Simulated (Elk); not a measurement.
## Optical spectrum of BaF2 (Frankdicksonite), level by level

Aim: to see which settings the spectrum of BaF2 (Frankdicksonite) depends on, and what each costs.

Method: DFT, PBE, all-electron APW+lo, Dirac cores, scalar-relativistic bands, independent-particle optical response without local fields, in Elk 11.2.3 (patched build).

## 1. Set-up

The structure is cubic, space group Fm-3m (No. 225). The conventional cell has a = 6.200 Å, b = 6.200 Å, c = 6.200 Å, α = 90.00°, β = 90.00°, γ = 90.00°. Ba has 8 F at 2.68 Å nearest. Nearest to F lie 4 Ba at 2.68 Å. Farther neighbours and most contacts between anions are not listed.

## 2. Ground state

The self-consistent density comes first; it also tells whether there is a gap, which decides the occupations and the need for a Drude term.

This step: DFT, PBE, all-electron APW+lo, Dirac cores, scalar-relativistic bands, ground state (Elk 11.2.3 (patched build)).

Contents of elk.in:

```
tasks
  0
  120

xctype
  20

nempty
  14

lorbcnd
  .true.

rgkmax
  7.0

swidth
  0.0018375

maxscl
  100

epsengy
  1e-05

sppath
  './'

avec
  0.000000000000 5.858245472646 5.858245472646
  5.858245472646 0.000000000000 5.858245472646
  5.858245472646 5.858245472646 0.000000000000

atoms
  2
  'Ba.in'
  1
  0.000000000000 0.000000000000 0.000000000000   0.000 0.000 0.000
  'F.in'
  2
  0.750000000000 0.750000000000 0.750000000000   0.000 0.000 0.000
  0.250000000000 0.250000000000 0.250000000000   0.000 0.000 0.000

ngridk
  9 9 9
```

Run with:

```console
OMP_NUM_THREADS=4 elk
```

Numbers of over 12 decimals in the logs are rounded to 6 here.

The log of the run:

```text
┌─────────────────────────┐
│ Elk code version 11.2.3 │
└─────────────────────────┘

All units are atomic (Hartree, Bohr, etc.)

┌─────────────────────────────────────────────────┐
│ Ground-state run starting from atomic densities │
└─────────────────────────────────────────────────┘

Lattice vectors :
   0.000000000       5.858245473       5.858245473
   5.858245473       0.000000000       5.858245473
   5.858245473       5.858245473       0.000000000

Reciprocal lattice vectors :
 -0.5362685241      0.5362685241      0.5362685241
[...]
valence                     :    34.00000000
 interstitial                :    2.267480982
 muffin-tins (core leakage)
  species : 1 (Ba)
[...]
species : 2 (F)
   atom 1                    :    9.017864272     ( -0.2954229648E-06)
   atom 2                    :    9.017864272     ( -0.2954229648E-06)
 total in muffin-tins        :    71.73251902
 total calculated charge     :    73.99987160
 total charge                :    74.00000000
 error                       :   0.1283960228E-03

┌──────────────────────────────┐
│ Self-consistent loop stopped │
└──────────────────────────────┘

Wrote STATE.OUT
[key lines of the parts left out:]
total energy                :     -8339.4137655694
```

The job ended after 13 s (4 threads of Arm Neoverse V2, shared host; peak memory 0.14 GiB).

Read-outs, printed or worked out from the files:

```
total energy           : -8339 Ha
Fermi energy           : 1.551 eV
DOS at the Fermi level : 2.00e-9 states/eV/cell
gap on the k-mesh      : 6.861 eV
direct gap on the mesh : 6.959 eV
```

There is a gap, 6.86 eV on this mesh (points off the mesh can give less), so no carriers' term is needed.

## 3. Independent particles

With the density converged, the vertical transitions are summed over the zone.

This step: DFT, PBE, all-electron APW+lo, Dirac cores, scalar-relativistic bands, independent-particle optical response without local fields (Elk 11.2.3 (patched build)).

Changes to elk.in since step 2:

```diff
@@ -1,4 +1,6 @@
 tasks
-  0
-  120
+  121
+
+optcomp
+  1 1
 
@@ -17,9 +19,7 @@
 swidth
-  0.0018375
+  0.0036749
 
-maxscl
-  100
-
-epsengy
-  1e-05
+wplot
+  400 100 0
+  0.0 0.80849
```

Run with:

```console
OMP_NUM_THREADS=4 elk
```

The log of the run:

```text
┌─────────────────────────────────┐
│ Elk code version 11.2.3 started │
└─────────────────────────────────┘

Info(readinput): the functional depends on the density's gradient
 muffin-tin radial points multiplied by    2.00000
 (not where nrmtscf is given)

┌────────────────────┐
│ Current task : 121 │
└────────────────────┘

Info(dielectric):
 dielectric tensor written to EPSILON_ij.OUT
 optical conductivity written to SIGMA_ij.OUT
 for components
  i = 1, j = 1

┌──────────────────┐
│ Elk code stopped │
└──────────────────┘
```

Run time: 2.2 s. Hardware: 4 threads; peak memory 0.04 GiB.

Read-outs, printed or worked out from the files:

* electronic dielectric constant ε∞, mean over x, y and z (by symmetry where fewer were run): 2.480
* main peak of Im epsilon, first axis: 19.60 eV

The Im ε, E ∥ x has structure finer than the step of the table below, so its rows give means over 0.5 eV, whole bins alone (the curve runs from 0 to 21.9 eV). Peaks (eV: height): 9.90: 4.3, 10.40: 3.85, 11.88: 2.90, 13.53: 1.67, 15.68: 2.13, 17.55: 4.37, 19.58: 4.37.

Values under the direct gap are tails of Lorentzian lines. The Im ε, E ∥ x by photon energy; means over each step:

| photon energy (eV) | Im ε, E ∥ x |
| --- | --- |
| 0.5 | 9.6e-4 |
| 1.0 | 0.00194 |
| 1.5 | 0.00298 |
| 2.0 | 0.00410 |
| 2.5 | 0.00536 |
| 3.0 | 0.00681 |
| 3.5 | 0.00852 |
| 4.0 | 0.0106 |
| 4.5 | 0.0133 |
| 5.0 | 0.0169 |
| 5.5 | 0.0220 |
| 6.0 | 0.0304 |
| 6.5 | 0.0490 |
| 7.0 | 0.173 |
| 7.5 | 0.434 |
| 8.0 | 0.827 |
| 8.5 | 1.07 |
| 9.0 | 1.59 |
| 9.5 | 2.93 |
| 10.0 | 3.88 |
| 10.5 | 3.44 |
| 11.0 | 2.38 |
| 11.5 | 1.67 |
| 12.0 | 2.41 |
| 12.5 | 1.44 |
| 13.0 | 1.01 |
| 13.5 | 1.51 |
| 14.0 | 1.27 |
| 14.5 | 0.970 |
| 15.0 | 0.958 |
| 15.5 | 1.72 |
| 16.0 | 1.77 |
| 16.5 | 1.05 |
| 17.0 | 2.26 |
| 17.5 | 4.11 |
| 18.0 | 3.22 |
| 18.5 | 2.33 |
| 19.0 | 1.26 |
| 19.5 | 3.35 |
| 20.0 | 2.07 |
| 20.5 | 1.04 |
| 21.0 | 1.31 |
| 21.5 | 1.11 |

## 4. RPA with local fields

The induced potential is part of this response.

This step: DFT, PBE, all-electron APW+lo, Dirac cores, scalar-relativistic bands, RPA, optical limit (Elk 11.2.3 (patched build)).

Changes to elk.in since step 3:

```diff
@@ -1,3 +1,9 @@
 tasks
-  121
+  320
+
+fxctype
+  1
+
+gmaxrf
+  2.2
```

Run with:

```console
OMP_NUM_THREADS=4 elk
```

The log of the run:

```text
┌─────────────────────────────────┐
│ Elk code version 11.2.3 started │
└─────────────────────────────────┘

Info(readinput): the functional depends on the density's gradient
 muffin-tin radial points multiplied by    2.00000
 (not where nrmtscf is given)

┌────────────────────┐
│ Current task : 320 │
└────────────────────┘

Info(tddftlr):
 Dielectric tensor written to EPSILON_TDDFT_ij.OUT
 Inverse written to EPSINV_TDDFT_ij.OUT
 Macroscopic part written to EPSM_TDDFT_ij.OUT
 for components
  i = 1, j = 1

 Faraday angle parameters Δδ and Δβ written to FARADAY.OUT
 MOKE Kerr angle written to KERR_TDDFT.OUT
 Magnetic linear dichroism (MLD) spectrum written to MLD.OUT

 Note that the q-vector is zero and therefore the head of the
 tensor is a 3 × 3 matrix and the wings are 3 × ngrf matrices

┌──────────────────┐
│ Elk code stopped │
└──────────────────┘
```

It took 8.8 min on 4 threads; peak memory 0.13 GiB; 32 min of CPU time.

Numbers from this step:

```
electronic dielectric constant ε∞, mean over x, y and z (by symmetry where fewer were run) : 2.238
main peak of Im epsilon, first axis                                                        : 9.732 eV
```

The runs together. Table of Im ε by photon energy; read off at these points:

| photon energy (eV) | base run | RPA with local fields |
| --- | --- | --- |
| 0.00 | 0 | - |
| 0.50 | 9.6e-4 | 8.2e-4 |
| 1.00 | 0.00194 | 0.00165 |
| 1.50 | 0.00297 | 0.00254 |
| 2.00 | 0.00410 | 0.00351 |
| 2.50 | 0.00535 | 0.00459 |
| 3.00 | 0.00680 | 0.00584 |
| 3.50 | 0.00850 | 0.00732 |
| 4.00 | 0.0106 | 0.00915 |
| 4.50 | 0.0133 | 0.0115 |
| 5.00 | 0.0168 | 0.0146 |
| 5.50 | 0.0219 | 0.0192 |
| 6.00 | 0.0301 | 0.0265 |
| 6.50 | 0.0470 | 0.0418 |
| 7.00 | 0.144 | 0.131 |
| 7.50 | 0.343 | 0.312 |
| 8.00 | 0.775 | 0.708 |
| 8.50 | 1.03 | 0.930 |
| 9.00 | 1.66 | 1.44 |
| 9.50 | 2.90 | 2.70 |
| 9.74 | 4.20 | 3.90 |
| 9.90 | 4.30 | 3.84 |
| 10.00 | 4.12 | 3.74 |
| 10.40 | 3.84 | 3.42 |
| 10.50 | 3.60 | 3.24 |
| 11.00 | 2.26 | 2.07 |
| 11.50 | 1.34 | 1.20 |
| 11.88 | 2.90 | 2.52 |
| 11.94 | 2.86 | 2.59 |
| 12.00 | 2.58 | 2.41 |
| 12.50 | 1.46 | 1.42 |
| 13.00 | 1.01 | 0.913 |
| 13.50 | 1.66 | 1.46 |
| 14.00 | 1.27 | 1.17 |
| 14.50 | 0.989 | 0.946 |
| 15.00 | 0.932 | 0.787 |
| 15.50 | 1.73 | 0.961 |
| 16.00 | 1.86 | 0.768 |
| 16.50 | 1.07 | 0.505 |
| 17.00 | 2.33 | 0.513 |
| 17.50 | 4.33 | 0.647 |
| 18.00 | 3.07 | 0.649 |
| 18.50 | 2.38 | 0.741 |
| 19.00 | 1.10 | 1.39 |
| 19.50 | 3.76 | 0.542 |
| 19.58 | 4.37 | 0.572 |
| 20.00 | 2.04 | 0.662 |
| 20.50 | 0.993 | 0.956 |
| 21.00 | 1.34 | 1.65 |
| 21.50 | 1.06 | 1.92 |

ε∞ goes from 2.48 to 2.24 and the main peak, at 19.6 eV before, now lies at 9.73 eV, at 35 times the base run's time with the bands' step included (this step alone took 8.8 min, against 2.2 s).

## 5. ALDA kernel

ALDA on top of RPA lets exchange and correlation respond too.

This step: DFT, PBE, all-electron APW+lo, Dirac cores, scalar-relativistic bands, linear-response TDDFT with the ALDA kernel, optical limit (Elk 11.2.3 (patched build)).

Changes to elk.in since step 4:

```diff
@@ -4,3 +4,3 @@
 fxctype
-  1
+  3
```

Run with:

```console
OMP_NUM_THREADS=4 elk
```

The log of the run:

```text
┌─────────────────────────────────┐
│ Elk code version 11.2.3 started │
└─────────────────────────────────┘

Info(readinput): the functional depends on the density's gradient
 muffin-tin radial points multiplied by    2.00000
 (not where nrmtscf is given)

┌────────────────────┐
│ Current task : 320 │
└────────────────────┘

Info(tddftlr):
 Dielectric tensor written to EPSILON_TDDFT_ij.OUT
 Inverse written to EPSINV_TDDFT_ij.OUT
 Macroscopic part written to EPSM_TDDFT_ij.OUT
 for components
  i = 1, j = 1

 Faraday angle parameters Δδ and Δβ written to FARADAY.OUT
 MOKE Kerr angle written to KERR_TDDFT.OUT
 Magnetic linear dichroism (MLD) spectrum written to MLD.OUT

 Note that the q-vector is zero and therefore the head of the
 tensor is a 3 × 3 matrix and the wings are 3 × ngrf matrices

┌──────────────────┐
│ Elk code stopped │
└──────────────────┘
```

Elapsed: 9 min, on 4 threads; peak memory 0.12 GiB.

Numbers from this step:

* electronic dielectric constant ε∞, mean over x, y and z (by symmetry where fewer were run): 2.295
* main peak of Im epsilon, first axis: 9.694 eV

The Im ε has structure finer than the step of the table below, so its rows give means over 0.5 eV, whole bins alone (the curve runs from 0.0550 to 21.9 eV). Peaks (eV: height): RPA with local fields 9.74: 3.91, 10.40: 3.43, 11.94: 2.61, 13.53: 1.48, 18.98: 1.50, 21.56: 1.96; ALDA kernel 9.68: 4.31, 11.94: 2.64, 13.53: 1.54, 18.65: 1.38, 21.07: 2.75.

The runs together. The Im ε by photon energy; means over each step:

| photon energy (eV) | RPA with local fields | ALDA kernel |
| --- | --- | --- |
| 0.5 | 8.2e-4 | 8.7e-4 |
| 1.0 | 0.00166 | 0.00177 |
| 1.5 | 0.00255 | 0.00271 |
| 2.0 | 0.00351 | 0.00375 |
| 2.5 | 0.00460 | 0.00491 |
| 3.0 | 0.00585 | 0.00626 |
| 3.5 | 0.00734 | 0.00786 |
| 4.0 | 0.00917 | 0.00985 |
| 4.5 | 0.0115 | 0.0124 |
| 5.0 | 0.0147 | 0.0159 |
| 5.5 | 0.0193 | 0.0210 |
| 6.0 | 0.0268 | 0.0295 |
| 6.5 | 0.0436 | 0.0488 |
| 7.0 | 0.157 | 0.183 |
| 7.5 | 0.396 | 0.471 |
| 8.0 | 0.749 | 0.895 |
| 8.5 | 0.951 | 1.10 |
| 9.0 | 1.39 | 1.58 |
| 9.5 | 2.72 | 3.15 |
| 10.0 | 3.52 | 3.52 |
| 10.5 | 3.10 | 2.97 |
| 11.0 | 2.20 | 2.05 |
| 11.5 | 1.48 | 1.44 |
| 12.0 | 2.21 | 2.24 |
| 12.5 | 1.41 | 1.38 |
| 13.0 | 0.919 | 0.922 |
| 13.5 | 1.34 | 1.39 |
| 14.0 | 1.17 | 1.19 |
| 14.5 | 0.927 | 0.944 |
| 15.0 | 0.807 | 0.861 |
| 15.5 | 0.950 | 1.10 |
| 16.0 | 0.811 | 0.948 |
| 16.5 | 0.544 | 0.577 |
| 17.0 | 0.502 | 0.619 |
| 17.5 | 0.676 | 0.861 |
| 18.0 | 0.689 | 0.912 |
| 18.5 | 0.841 | 1.10 |
| 19.0 | 1.12 | 0.853 |
| 19.5 | 0.569 | 0.606 |
| 20.0 | 0.653 | 0.830 |
| 20.5 | 0.975 | 1.58 |
| 21.0 | 1.62 | 2.42 |
| 21.5 | 1.88 | 2.30 |

Against “RPA with local fields”: ε∞ goes from 2.24 to 2.29 and the main peak goes from 9.73 to 9.69 eV, at about the same cost with the bands' step included (this step alone took 9 min, against 8.8 min).

## 6. Cost and result

Times include the step that made the bands; memory is that of the last step alone.

Times are for 4 threads of Arm Neoverse V2, shared host. The runs compared:

| no. | run | main peak of Im epsilon, first axis (eV) | electronic dielectric constant ε∞, mean over x, y and z (by symmetry where fewer were run) | time | memory (GiB) |
| --- | --- | --- | --- | --- | --- |
| 1 | independent particles | 19.60 | 2.480 | 16 s | 0.04 |
| 2 | RPA with local fields | 9.732 | 2.238 | 9 min | 0.13 |
| 3 | ALDA kernel | 9.694 | 2.295 | 9.2 min | 0.12 |

## 7. Outcome

```yaml
electronic_dielectric_constant_eps_infinity_mean_over_x_y_and_z_by_symmetry_where_fewer_were_run_independent_particles: 2.48
main_peak_of_im_epsilon_first_axis: 19.6 eV
```

In words: ε∞ moves most in “RPA with local fields” (-10 %) and “ALDA kernel, local fields included” (-7 %). On the mesh the gap is 6.86 eV and the least direct gap 6.96 eV, so on this mesh the band edges lie at different points. In the base spectrum excitons and phonon-assisted transitions are missing, and so are local fields; PBE gaps are as a rule too small, which pulls the onset down and ε∞ up. Spin-orbit coupling is left out although heavy atoms are present. The sum runs over mesh points, so small or evenly spaced maxima can still be ripples of the mesh.

[Machine, clock and banner lines and Python warnings are left out of the logs.]

[Logs are printed without paths, hosts, clocks, repeated set-up lines and the standing remarks that a program may print on its own settings, such as how far it seeks lower states.]

[Hosts, paths, dates, database ids (printed as entryN), source tags and the programs' standing remarks are cut or masked in the printed files.]
